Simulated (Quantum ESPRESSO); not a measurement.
# The valence band of BaZrO3 as photoemission sees it

Wanted: projected DOS of BaZrO3, weighted into photoemission and X-ray emission spectra, at several levels of theory.

Calculated with Quantum ESPRESSO 7.5; DFT, PBE, plane waves, ultrasoft GBRV pseudopotentials, scalar-relativistic, in the first sound run; inputs show where later runs differ.

Most raw output is cut from this account.

## (1) The structure

The structure is cubic, space group Pm-3m (No. 221). Conventional cell: a = 4.191 Å, b = 4.191 Å, c = 4.191 Å, α = 90.00°, β = 90.00°, γ = 90.00°. Ba has 12 O at 2.96 Å nearest. Nearest to Zr lie 6 O at 2.10 Å. Nearest to O lie 2 Zr at 2.10 Å and 4 Ba at 2.96 Å. Farther neighbours and most contacts between anions are not listed.

As a file:

```cif
data_structure
_symmetry_space_group_name_H-M 'P 1'
_symmetry_Int_Tables_number 1
_cell_length_a 4.1913
_cell_length_b 4.1913
_cell_length_c 4.1913
_cell_angle_alpha 90.000
_cell_angle_beta 90.000
_cell_angle_gamma 90.000
_cell_volume 73.63
loop_
_atom_site_label
_atom_site_type_symbol
_atom_site_fract_x
_atom_site_fract_y
_atom_site_fract_z
_atom_site_occupancy
Ba1 Ba 0.00000 0.00000 0.00000 1
Zr2 Zr 0.50000 0.50000 0.50000 1
O3 O 0.50000 0.50000 0.00000 1
O4 O 0.50000 0.00000 0.50000 1
O5 O 0.00000 0.50000 0.50000 1
```

## (2) The base run: self-consistent run

First the self-consistent run; potential, DOS and bands follow from it in later steps.

scf.in

```
&control
  calculation = 'scf'
  prefix = 'pes'
  outdir = './tmp'
  pseudo_dir = './pp'
  tprnfor = .true.
  tstress = .true.
/
&system
  ibrav = 0
  nat = 5
  ntyp = 3
  ecutwfc = 40.0
  ecutrho = 200.0
  occupations = 'smearing'
  nbnd = 34
  smearing = 'fd'
  degauss = 0.00147
/
&electrons
  conv_thr = 3e-08
  mixing_beta = 0.5
  electron_maxstep = 120
/
ATOMIC_SPECIES
Ba 137.3270 ba_pbe_v1.uspp.F.UPF
Zr 91.2240 zr_pbe_v1.uspp.F.UPF
O 15.9990 o_pbe_v1.2.uspp.F.UPF
CELL_PARAMETERS angstrom
 4.191340000 0.000000000 0.000000000
 0.000000000 4.191340000 0.000000000
 0.000000000 0.000000000 4.191340000
ATOMIC_POSITIONS crystal
Ba 0.000000000 0.000000000 0.000000000
Zr 0.500000000 0.500000000 0.500000000
O 0.500000000 0.500000000 0.000000000
O 0.500000000 0.000000000 0.500000000
O 0.000000000 0.500000000 0.500000000
K_POINTS automatic
6 6 6 0 0 0
```

On the command line:

```sh
> OMP_NUM_THREADS=1 mpirun -n 4 pw.x -nk 4 -in scf.in > scf.out
```

Wall time 8 s (4 MPI ranks of Intel Xeon at 2.80GHz (Skylake/Cascade Lake), shared host); 31 s of CPU time.

This step gave:

```yaml
free_energy: -3634.0590 eV
fermi_energy: 10.47 eV
pressure: 4.554 GPa
gap_on_the_k_mesh: 3.236 eV
```

At this level the gap is 3.24 eV on the k-mesh of the self-consistent run, which can miss the band edges.

## (3) The base run: levels for the DOS

The levels for the density of states are solved on the fixed potential, without another SCF cycle.

nscf.in, as its differences from scf.in of step 2:

```diff
@@ -1,3 +1,3 @@
 &control
-  calculation = 'scf'
+  calculation = 'nscf'
   prefix = 'pes'
@@ -5,4 +5,3 @@
   pseudo_dir = './pp'
-  tprnfor = .true.
-  tstress = .true.
+  verbosity = 'high'
 /
@@ -23,2 +22,3 @@
   electron_maxstep = 120
+  diago_full_acc = .true.
 /
@@ -39,2 +39,2 @@
 K_POINTS automatic
-6 6 6 0 0 0
+10 10 10 0 0 0
```

On the command line:

```sh
> OMP_NUM_THREADS=1 mpirun -n 4 pw.x -nk 4 -in nscf.in > nscf.out
```

The job ended after 11 s (4 MPI ranks; 45 s of CPU time).

This step gave:

* Fermi energy: 10.33 eV

## (4) Projected DOS and spectra

projwfc.x splits the states by atom and shell, which the spectra need, since each shell has its own cross section.

projwfc.in

```
&projwfc
  prefix = 'pes'
  outdir = './tmp'
  filpdos = 'pes'
  ngauss = 0
  degauss = 0.00735
  DeltaE = 0.05
  Emin = -19.67
  Emax = 22.33
/
```

On the command line:

```sh
> OMP_NUM_THREADS=1 mpirun -n 4 projwfc.x -nk 4 -in projwfc.in > projwfc.out
```

Elapsed: 2.3 s, on 4 MPI ranks.

Numbers from this step:

| Item | Value |
| --- | --- |
| zero of energy | valence-band maximum |
| gap from the DOS mesh | 3.235 eV |
| share of occupied states in no projected shell | 0.0027 of the occupied states in the window |

The DOS has structure finer than the step of the table below, so its rows give means over 2 eV, whole bins alone (the curve runs from -27.3 to 10.1 eV). Peaks (eV: height): total -25.2: 15.9, -10.3: 14.3, -2.2: 8.06, -0.7: 8.72; O 2p -3.5: 3.77, -2.9: 3.93, -2.2: 5.80, -0.7: 7.86; Ba 5p -10.3: 13; Zr 4d 4.2: 1.33, 4.9: 2.06, 5.5: 3.16, 8.6: 1.47; Ba 5d 6.1: 1.62, 7.3: 2.9, 8.0: 2.77, 8.7: 4.70.

DOS against E, zero at the valence-band maximum; means over each step; 7 of 12 lines; values in states/eV/cell:

```csv
E (eV),total,O 2p,Ba 5p,Zr 4d,Ba 5d,Ba 6p,Zr 5p
-26,3.67,0.0684,8.7e-4,0.00839,0.0310,0.0633,0.0721
-24,0.329,0.00227,3.7e-5,0.00171,0.00149,0.00728,0.0185
-22,0,0,0,0,0,0,0
-20,0,0,0,0,0,0,0
-18,0,0,0,0,0,0,0
-16,2.98,0.00299,0.0238,0.189,0.0846,0.0715,0.285
-14,0.0241,0,1.5e-4,6.7e-5,7.3e-4,1.4e-4,0.00439
-12,3.0e-4,1.9e-5,2.6e-4,1.6e-5,0,2.6e-6,1.3e-6
-10,3.00,0.0723,2.70,0.0358,0.0153,0.0580,0.0426
-8,0,0,0,0,0,0,0
-6,0,0,0,0,0,0,0
-4,1.34,0.894,0,0.301,0.0459,0.0175,0.0144
-2,4.90,3.70,0,0.554,0.265,0.129,0.132
0,2.76,2.52,0,0.0394,0.0657,0.0467,0.0384
2,0,0,0,1.1e-5,0,0,0
4,1.08,0.105,0,0.823,0.116,0.00226,0.00930
6,3.03,0.431,0,1.27,1.05,0.0354,0.0316
8,4.59,0.435,0,0.819,2.69,0.106,0.0544
```

Simulated valence spectra by photon energy, shown to 13 eV, since a deeper line would dwarf them at some energies; the 100 % can be that line's tail at the edge; this run's widths, added to any smearing of the DOS itself: Gaussian 0.45 eV, Lorentzian 0.1 eV. Table of intensity by binding energy, zero at the valence-band maximum; values in % of the maximum within 13 eV:

```csv
binding energy (eV),21.2 eV,40.8 eV,900 eV,1486.7 eV,9251.7 eV
-1.0,0.929,0.928,0.108,0.0584,0.0192
-0.5,2.41,2.46,0.227,0.111,0.0265
0.0,24.3,25.5,1.84,0.781,0.0967
0.5,83.0,86.0,6.88,3.06,0.436
1.0,84.4,86.3,7.75,3.66,0.668
1.5,56.5,54.4,6.29,3.20,0.604
2.0,93.5,81.8,12.8,6.76,1.00
2.5,77.5,64.0,11.9,6.34,1.03
3.0,57.1,46.4,9.21,4.92,0.981
3.5,56.6,44.3,9.48,5.03,0.990
4.0,10.9,8.44,1.87,0.998,0.198
4.5,1.38,1.15,0.264,0.158,0.0605
5.0,0.698,0.611,0.162,0.108,0.0574
5.5,0.450,0.413,0.134,0.0977,0.0632
6.0,0.321,0.311,0.128,0.101,0.0742
6.5,0.243,0.254,0.136,0.114,0.0912
7.0,0.191,0.222,0.156,0.137,0.117
7.5,0.155,0.210,0.195,0.177,0.159
8.0,0.128,0.219,0.266,0.249,0.231
8.5,0.108,0.264,0.409,0.392,0.374
9.0,0.0924,0.405,0.768,0.751,0.732
9.5,-,1.17,2.60,2.58,2.56
10.0,-,19.3,45.6,45.6,45.7
10.5,-,36.6,83.4,83.3,83.2
11.0,-,4.41,9.50,9.44,9.38
11.5,-,0.563,1.19,1.16,1.12
12.0,-,0.287,0.581,0.544,0.498
12.5,-,0.207,0.413,0.364,0.305
```

Maxima picked by a test of local sharpness, so broad peaks and shoulders can be missing; peaks within 0.45 eV of a curve's cut are left out. Valence peaks, by row:

```csv
photon energy (eV),binding energy (eV),height (% of the maximum within 13 eV),main shell,its share (%)
21.2,3.412,58.56,O 2p,62.54
21.2,2.162,100,O 2p,70.94
21.2,0.762,97.2,O 2p,93.91
40.8,25.26,112.3,Zr 4p,94.79
40.8,15.46,20.18,O 2s,86.95
40.8,10.36,43.22,Ba 5p,88.12
40.8,3.412,46.09,O 2p,85.36
40.8,2.162,84.98,O 2p,89.66
40.8,0.762,100,O 2p,98.04
900,25.26,232.3,Zr 4p,86.23
900,15.41,54.08,O 2s,93.67
900,10.31,100,Ba 5p,95.77
900,3.412,9.769,Zr 4d,63.99
900,2.212,14.54,Zr 4d,50.14
900,0.762,8.516,O 2p,66.52
1487,25.26,207.8,Zr 4p,85.36
1487,15.41,35.11,O 2s,92.97
1487,10.31,100,Ba 5p,97.29
1487,3.412,5.2,Zr 4d,65.06
1487,2.212,7.729,Zr 4d,51.05
9252,25.21,148.2,Zr 4p,58.14
9252,15.41,11.9,O 2s,90.47
9252,10.31,100,Ba 5p,99.09
```

The intensity has structure finer than the step of the table below, so its rows give means over 1 eV, whole bins alone (the curve runs from -27.3 to 1.41 eV). Peaks (eV: height): Zr L-beta2 -15.9: 28.7, -2.6: 99.9; O K -2.1: 79.0, -0.8: 99.6.

Shapes are the site's partial DOS without matrix elements, which overweights lines from ligand s bands. The intensity by emission energy less the core level's binding energy, zero at the valence-band maximum; means over each step; values in % of the unpolarised maximum:

```csv
emission energy less the core level's binding energy (eV),Zr L-beta2,O K
-26,1.27,0.483
-25,1.88,1.93
-24,1.16,0.0798
-23,0.870,0.0284
-22,0.922,0.0224
-21,1.14,0.0215
-20,1.57,0.0223
-19,2.46,0.0242
-18,4.76,0.0271
-17,12.7,0.0351
-16,26.4,0.0966
-15,17.7,0.0765
-14,6.86,0.0499
-13,3.99,0.0624
-12,3.94,0.0965
-11,6.44,1.11
-10,6.76,1.53
-9,4.42,0.171
-8,4.39,0.187
-7,5.90,0.265
-6,9.75,0.435
-5,20.9,0.968
-4,55.8,14.2
-3,94.5,46.2
-2,84.1,70.6
-1,42.3,82.4
0,18.6,35.7
```

Window up to 10.1 eV. Shell moments, by row:

```csv
element,shell,occupied states an atom,centre of occupied part (eV),rms width of occupied part (eV),centre up to the window's top (eV),rms width up to the window's top (eV)
O,2p,4.841,-1.99,2.676,-0.7671,4.02
O,2s,1.606,-15.56,2.734,-12.16,8.609
Zr,5p,1.215,-12.39,7.957,-8.02,11.01
Ba,5d,1.019,-5.993,7.263,6.084,5.007
Zr,5s,0.3505,-10.15,7.197,-4.096,10.61
Ba,5p,5.444,-10.41,0.5972,-10.41,0.5972
Ba,6p,0.7862,-9.897,9.013,-2.355,11.43
Ba,6s,0.2747,-12.29,9.643,-0.02953,11.75
Ba,5s,1.644,-25.11,0.157,-25.11,0.157
Zr,4p,5.555,-25.28,0.1384,-25.28,0.1384
Zr,4d,2.26,-5.279,5.399,3.38,5.987
```

Recipe: projected DOS times atomic cross section and asymmetry factor (linear light, 0° from the polarisation), occupied states only, a Lorentzian width of 0.1 eV growing by 0 eV per eV of binding energy, and a resolution of 0.45 eV. Curves are cut 10 eV under the photon energy, above any shell that the free atom's threshold puts out of reach, or at the lower edge of the window: 9.3 eV at 21.2 eV, 27.3 eV at 40.8 eV, 27.3 eV at 900 eV, 27.3 eV at 1486.7 eV and 27.3 eV at 9251.7 eV. Matrix elements of the solid and inelastic losses aren't modelled, nor non-dipole terms, which matter above 3 keV.

Share of each shell in the spectrum's area (%), by photon energy:

```csv
shell,21.2 eV,40.8 eV,900 eV,1486.7 eV,9251.7 eV
O 2p,79.1,61.3,4.0,1.7,0.1
O 2s,0.0,6.6,21.3,16.6,7.7
Ba 5d,3.7,1.0,1.5,1.4,0.4
Ba 5p,0.0,7.2,20.2,24.8,35.7
Ba 5s,0.0,0.1,7.1,8.6,23.9
Zr 4p,0.0,19.0,39.9,42.7,30.4
Zr 4d,16.9,4.6,5.2,3.4,0.3
```

Cross sections used, in Mb an electron:

```csv
shell,21.2 eV,40.8 eV,900 eV,1486.7 eV,9251.7 eV
O 2p,2.7,1.6,3.7e-4,6.3e-5,5.3e-8
O 2s,-,0.40,0.0034,9.4e-4,4.8e-6
Ba 5d,2.4,0.35,0.0014,4.6e-4,1.8e-6
Ba 5p,-,0.44,0.0032,0.0014,2.4e-5
Ba 5s,-,0.039,0.0034,0.0014,4.4e-5
Zr 4p,-,1.0,0.0062,0.0024,2.3e-5
Zr 4d,5.5,0.79,0.0023,5.6e-4,8.7e-7
```

## (5) The base run: bands

The bands are solved at chosen points on the fixed potential.

bands.in, as its differences from nscf.in of step 3:

```diff
@@ -1,3 +1,3 @@
 &control
-  calculation = 'nscf'
+  calculation = 'bands'
   prefix = 'pes'
@@ -38,3 +38,12 @@
 O 0.000000000 0.500000000 0.500000000
-K_POINTS automatic
-10 10 10 0 0 0
+K_POINTS crystal
+92
+ 0.00000000 0.00000000 0.00000000 1
+ 0.00000000 0.03333333 0.00000000 1
+ 0.00000000 0.06666667 0.00000000 1
+ 0.00000000 0.10000000 0.00000000 1
+ 0.00000000 0.13333333 0.00000000 1
+ 0.00000000 0.16666667 0.00000000 1
+ ! [... 84 more points ...]
+ 0.50000000 0.50000000 0.03333333 1
+ 0.50000000 0.50000000 0.00000000 1
```

On the command line:

```sh
> OMP_NUM_THREADS=1 mpirun -n 4 pw.x -nk 4 -in bands.in > bands.out
```

Elapsed: 18 s, on 4 MPI ranks; 71 s of CPU time.

This step gave:

| Quantity | Value |
| --- | --- |
| gap on the path | 3.235 eV |
| least direct gap on the path | 3.441 eV |
| valence top on path | 4.00e-4 eV |

Electronic bands along the path, in eV, zero at the valence-band maximum; v1 is the highest filled band, c1 the lowest empty one:

```csv
point,v4,v3,v2,v1,c1,c2,c3,c4
Γ,-0.99,-0.21,-0.21,-0.21,3.23,3.23,3.23,4.74
0.47 of the way,-1.31,-1.18,-0.34,-0.34,3.39,4.30,4.30,5.49
X,-1.72,-1.65,-0.44,-0.44,3.61,5.72,5.72,6.51
0.53 of the way,-1.25,-1.08,-0.68,-0.39,4.77,5.70,5.95,7.16
M,-0.91,-0.91,-0.78,-0.06,5.71,5.71,6.51,6.58
0.53 of the way,-1.34,-0.97,-0.54,-0.53,4.36,4.45,4.72,6.27
Γ,-0.99,-0.21,-0.21,-0.21,3.23,3.23,3.23,4.74
0.47 of the way,-1.88,-0.71,-0.71,-0.57,4.85,4.85,5.10,6.85
R,-2.50,0.00,0.00,0.00,6.07,6.07,6.07,7.00
0.53 of the way,-1.85,-0.87,-0.59,-0.49,5.14,5.90,6.00,7.37
X,-1.72,-1.65,-0.44,-0.44,3.61,5.72,5.72,6.51
jump to R,-2.50,0.00,0.00,0.00,6.07,6.07,6.07,7.00
0.47 of the way,-2.44,-0.43,-0.43,-0.03,6.06,6.06,6.33,6.82
M,-0.91,-0.91,-0.78,-0.06,5.71,5.71,6.51,6.58
```

At this level the gap is 3.23 eV on the path.

The path shows an indirect gap of 3.23 eV (valence top at R, conduction bottom at Γ). The least direct gap is 3.44 eV.

## (6) With spin–orbit coupling: self-consistent run

This step: DFT, PBE, plane waves, norm-conserving PseudoDojo pseudopotentials, with spin-orbit coupling (Quantum ESPRESSO 7.5).

Spin–orbit coupling splits and shifts levels of heavy atoms, so the bands are solved again with spinors.

scf.in: that of step 2 with these lines changed.

```diff
@@ -12,8 +12,10 @@
   ntyp = 3
-  ecutwfc = 40.0
-  ecutrho = 200.0
+  ecutwfc = 84.0
+  ecutrho = 336.0
   occupations = 'smearing'
-  nbnd = 34
+  nbnd = 68
   smearing = 'fd'
   degauss = 0.00147
+  noncolin = .true.
+  lspinorb = .true.
 /
@@ -25,5 +27,5 @@
 ATOMIC_SPECIES
-Ba 137.3270 ba_pbe_v1.uspp.F.UPF
-Zr 91.2240 zr_pbe_v1.uspp.F.UPF
-O 15.9990 o_pbe_v1.2.uspp.F.UPF
+Ba 137.3270 Ba.upf
+Zr 91.2240 Zr.upf
+O 15.9990 O.upf
 CELL_PARAMETERS angstrom
```

On the command line:

```sh
> OMP_NUM_THREADS=1 mpirun -n 4 pw.x -nk 4 -in scf.in > scf.out
```

Run time: 71 s. Hardware: 4 MPI ranks; 4.7 min of CPU time.

This step gave:

- free energy: -3502.0384 eV
- Fermi energy: 12.29 eV
- pressure: 4.288 GPa
- gap on the k-mesh: 3.189 eV

The run ends at a pressure of 4.29 GPa.

## (7) With spin–orbit coupling: levels for the DOS

nscf.in: that of step 3 with these lines changed.

```diff
@@ -11,8 +11,10 @@
   ntyp = 3
-  ecutwfc = 40.0
-  ecutrho = 200.0
+  ecutwfc = 84.0
+  ecutrho = 336.0
   occupations = 'smearing'
-  nbnd = 34
+  nbnd = 68
   smearing = 'fd'
   degauss = 0.00147
+  noncolin = .true.
+  lspinorb = .true.
 /
@@ -25,5 +27,5 @@
 ATOMIC_SPECIES
-Ba 137.3270 ba_pbe_v1.uspp.F.UPF
-Zr 91.2240 zr_pbe_v1.uspp.F.UPF
-O 15.9990 o_pbe_v1.2.uspp.F.UPF
+Ba 137.3270 Ba.upf
+Zr 91.2240 Zr.upf
+O 15.9990 O.upf
 CELL_PARAMETERS angstrom
```

On the command line:

```sh
> OMP_NUM_THREADS=1 mpirun -n 4 pw.x -nk 4 -in nscf.in > nscf.out
```

It took 2.2 min on 4 MPI ranks; 8.6 min of CPU time.

## (8) Projected DOS and spectra

projwfc.in

```
&projwfc
  prefix = 'pes'
  outdir = './tmp'
  filpdos = 'pes'
  ngauss = 0
  degauss = 0.00588
  DeltaE = 0.05
  Emin = -17.71
  Emax = 24.29
/
```

On the command line:

```sh
> OMP_NUM_THREADS=1 mpirun -n 4 projwfc.x -nk 4 -in projwfc.in > projwfc.out
```

Run time: 4.2 s. Hardware: 4 MPI ranks.

Numbers from this step:

```yaml
gap_from_the_dos_mesh: 3.188 eV
share_of_occupied_states_in_no_projected_shell: 0.0091 of the occupied states in the window
```

This run's widths, added to any smearing of the DOS itself: Gaussian 0.6 eV, Lorentzian 0.1 eV plus 0.03 an eV of depth. The intensity by binding energy, zero at the valence-band maximum; values in % of the maximum within 13 eV:

```csv
binding energy (eV),21.2 eV,40.8 eV,1486.7 eV,5414.7 eV
-1,1.35,1.35,0.362,0.193
0,28.7,29.9,2.77,0.598
1,88.8,90.2,9.77,2.16
2,95.5,83.7,15.7,3.39
3,63.2,50.9,12.8,3.31
4,17.5,13.5,4.08,1.27
5,1.42,1.28,0.889,0.606
6,0.611,0.683,0.993,0.815
7,0.354,0.573,1.49,1.33
8,0.233,0.770,3.07,2.90
9,-,3.39,17.7,17.6
10,-,16.5,87.6,87.5
11,-,3.26,17.2,16.9
12,-,7.88,43.3,42.7
13,-,1.24,5.98,4.96
14,-,1.51,6.55,3.65
15,-,9.42,40.4,17.5
16,-,13.3,53.9,23.0
17,-,2.51,10.4,4.89
18,-,0.799,3.39,1.91
19,-,0.563,2.48,1.61
20,-,0.565,2.58,1.83
21,-,0.721,3.39,2.53
22,-,1.16,5.54,4.22
23,-,2.57,12.3,9.38
24,-,11.6,54.1,40.1
25,-,26.8,142,118
26,-,14.1,69.7,54.3
27,-,8.90,39.3,27.6
```

Spectra as before, but with a recipe of its own (widths, and in some runs the light), which changes peak heights and what is resolved: Gaussian 0.6 eV, Lorentzian 0.1 eV plus 0.03 times the binding energy, unpolarised light, analyser at 90°, Fermi edge at 300 K; some photon energies differ too.

The two runs compared:

```csv
quantity,this run,base run,difference
gap from the DOS mesh (eV),3.188,3.235,-0.0470
```

The two runs differ clearly in the gap from the DOS mesh: 3.19 eV against 3.23 eV.

## (9) With spin–orbit coupling: bands

bands.in: that of step 5 with these lines changed.

```diff
@@ -11,8 +11,10 @@
   ntyp = 3
-  ecutwfc = 40.0
-  ecutrho = 200.0
+  ecutwfc = 84.0
+  ecutrho = 336.0
   occupations = 'smearing'
-  nbnd = 34
+  nbnd = 68
   smearing = 'fd'
   degauss = 0.00147
+  noncolin = .true.
+  lspinorb = .true.
 /
@@ -25,5 +27,5 @@
 ATOMIC_SPECIES
-Ba 137.3270 ba_pbe_v1.uspp.F.UPF
-Zr 91.2240 zr_pbe_v1.uspp.F.UPF
-O 15.9990 o_pbe_v1.2.uspp.F.UPF
+Ba 137.3270 Ba.upf
+Zr 91.2240 Zr.upf
+O 15.9990 O.upf
 CELL_PARAMETERS angstrom
```

On the command line:

```sh
> OMP_NUM_THREADS=1 mpirun -n 4 pw.x -nk 4 -in bands.in > bands.out
```

It took 3.5 min on 4 MPI ranks; 14 min of CPU time.

This step gave:

```yaml
gap_on_the_path: 3.188 eV
least_direct_gap_on_the_path: 3.361 eV
valence_top_on_path: 2.00e-4 eV
```

Electronic bands along the path, in eV, zero at the valence-band maximum; v1 is the highest filled band, c1 the lowest empty one:

```csv
point,v4,v3,v2,v1,c1,c2,c3,c4
Γ,-0.17,-0.17,-0.17,-0.17,3.19,3.19,3.19,3.19
0.47 of the way,-0.39,-0.39,-0.31,-0.31,3.38,3.38,4.26,4.26
X,-0.49,-0.49,-0.40,-0.40,3.63,3.63,5.68,5.68
0.53 of the way,-0.69,-0.69,-0.40,-0.40,4.78,4.78,5.68,5.68
M,-0.79,-0.79,-0.07,-0.07,5.66,5.66,5.71,5.71
0.53 of the way,-0.55,-0.55,-0.53,-0.53,4.36,4.36,4.44,4.44
Γ,-0.17,-0.17,-0.17,-0.17,3.19,3.19,3.19,3.19
0.47 of the way,-0.69,-0.69,-0.57,-0.57,4.81,4.81,4.87,4.87
R,0.00,0.00,0.00,0.00,6.02,6.02,6.02,6.02
0.53 of the way,-0.60,-0.60,-0.50,-0.50,5.15,5.15,5.87,5.87
X,-0.49,-0.49,-0.40,-0.40,3.63,3.63,5.68,5.68
jump to R,0.00,0.00,0.00,0.00,6.02,6.02,6.02,6.02
0.47 of the way,-0.44,-0.44,-0.04,-0.04,6.04,6.04,6.06,6.06
M,-0.79,-0.79,-0.07,-0.07,5.66,5.66,5.71,5.71
```

Side by side:

```csv
quantity,this run,base run,difference
gap on the path (eV),3.1883,3.2349,-0.0466
least direct gap on the path (eV),3.361,3.4413,-0.0803
```

The two runs differ clearly in the least direct gap on the path: 3.36 eV against 3.44 eV.

## (10) With PBEsol: self-consistent run

This step: DFT, PBEsol, plane waves, ultrasoft GBRV pseudopotentials, scalar-relativistic (Quantum ESPRESSO 7.5).

The run is repeated with PBEsol on the same cell, to see how much the levels hang on the functional.

scf.in: that of step 6 with these lines changed.

```diff
@@ -12,10 +12,8 @@
   ntyp = 3
-  ecutwfc = 84.0
-  ecutrho = 336.0
+  ecutwfc = 40.0
+  ecutrho = 200.0
   occupations = 'smearing'
-  nbnd = 68
+  nbnd = 34
   smearing = 'fd'
   degauss = 0.00147
-  noncolin = .true.
-  lspinorb = .true.
 /
@@ -27,5 +25,5 @@
 ATOMIC_SPECIES
-Ba 137.3270 Ba.upf
-Zr 91.2240 Zr.upf
-O 15.9990 O.upf
+Ba 137.3270 ba_pbesol_v1.uspp.F.UPF
+Zr 91.2240 zr_pbesol_v1.uspp.F.UPF
+O 15.9990 o_pbesol_v1.2.uspp.F.UPF
 CELL_PARAMETERS angstrom
```

On the command line:

```sh
> OMP_NUM_THREADS=1 mpirun -n 4 pw.x -nk 4 -in scf.in > scf.out
```

The job ended after 7.8 s (4 MPI ranks).

Numbers from this step:

* free energy: -3629.8002 eV
* Fermi energy: 10.23 eV
* pressure: -0.701 GPa
* gap on the k-mesh: 3.152 eV

At this level the gap is 3.15 eV on the k-mesh of the self-consistent run, which can miss the band edges.

(Continued in part 2 of 2.)

[Logs are printed without paths, hosts, clocks, repeated set-up lines and the standing remarks that a program may print on its own settings, such as how far it seeks lower states.]

[Hosts, paths, dates, database ids (printed as entryN), source tags and the programs' standing remarks are cut or masked in the printed files.]

[Maps of the electrostatic potential energy from the unnamed code leave out the sawtooth potential of an applied field or a dipole correction, so their vacuum need not be flat; work functions include it.]

[Peak lists hold at most the 14 tallest peaks of each spectrum; further lines can be left out.]
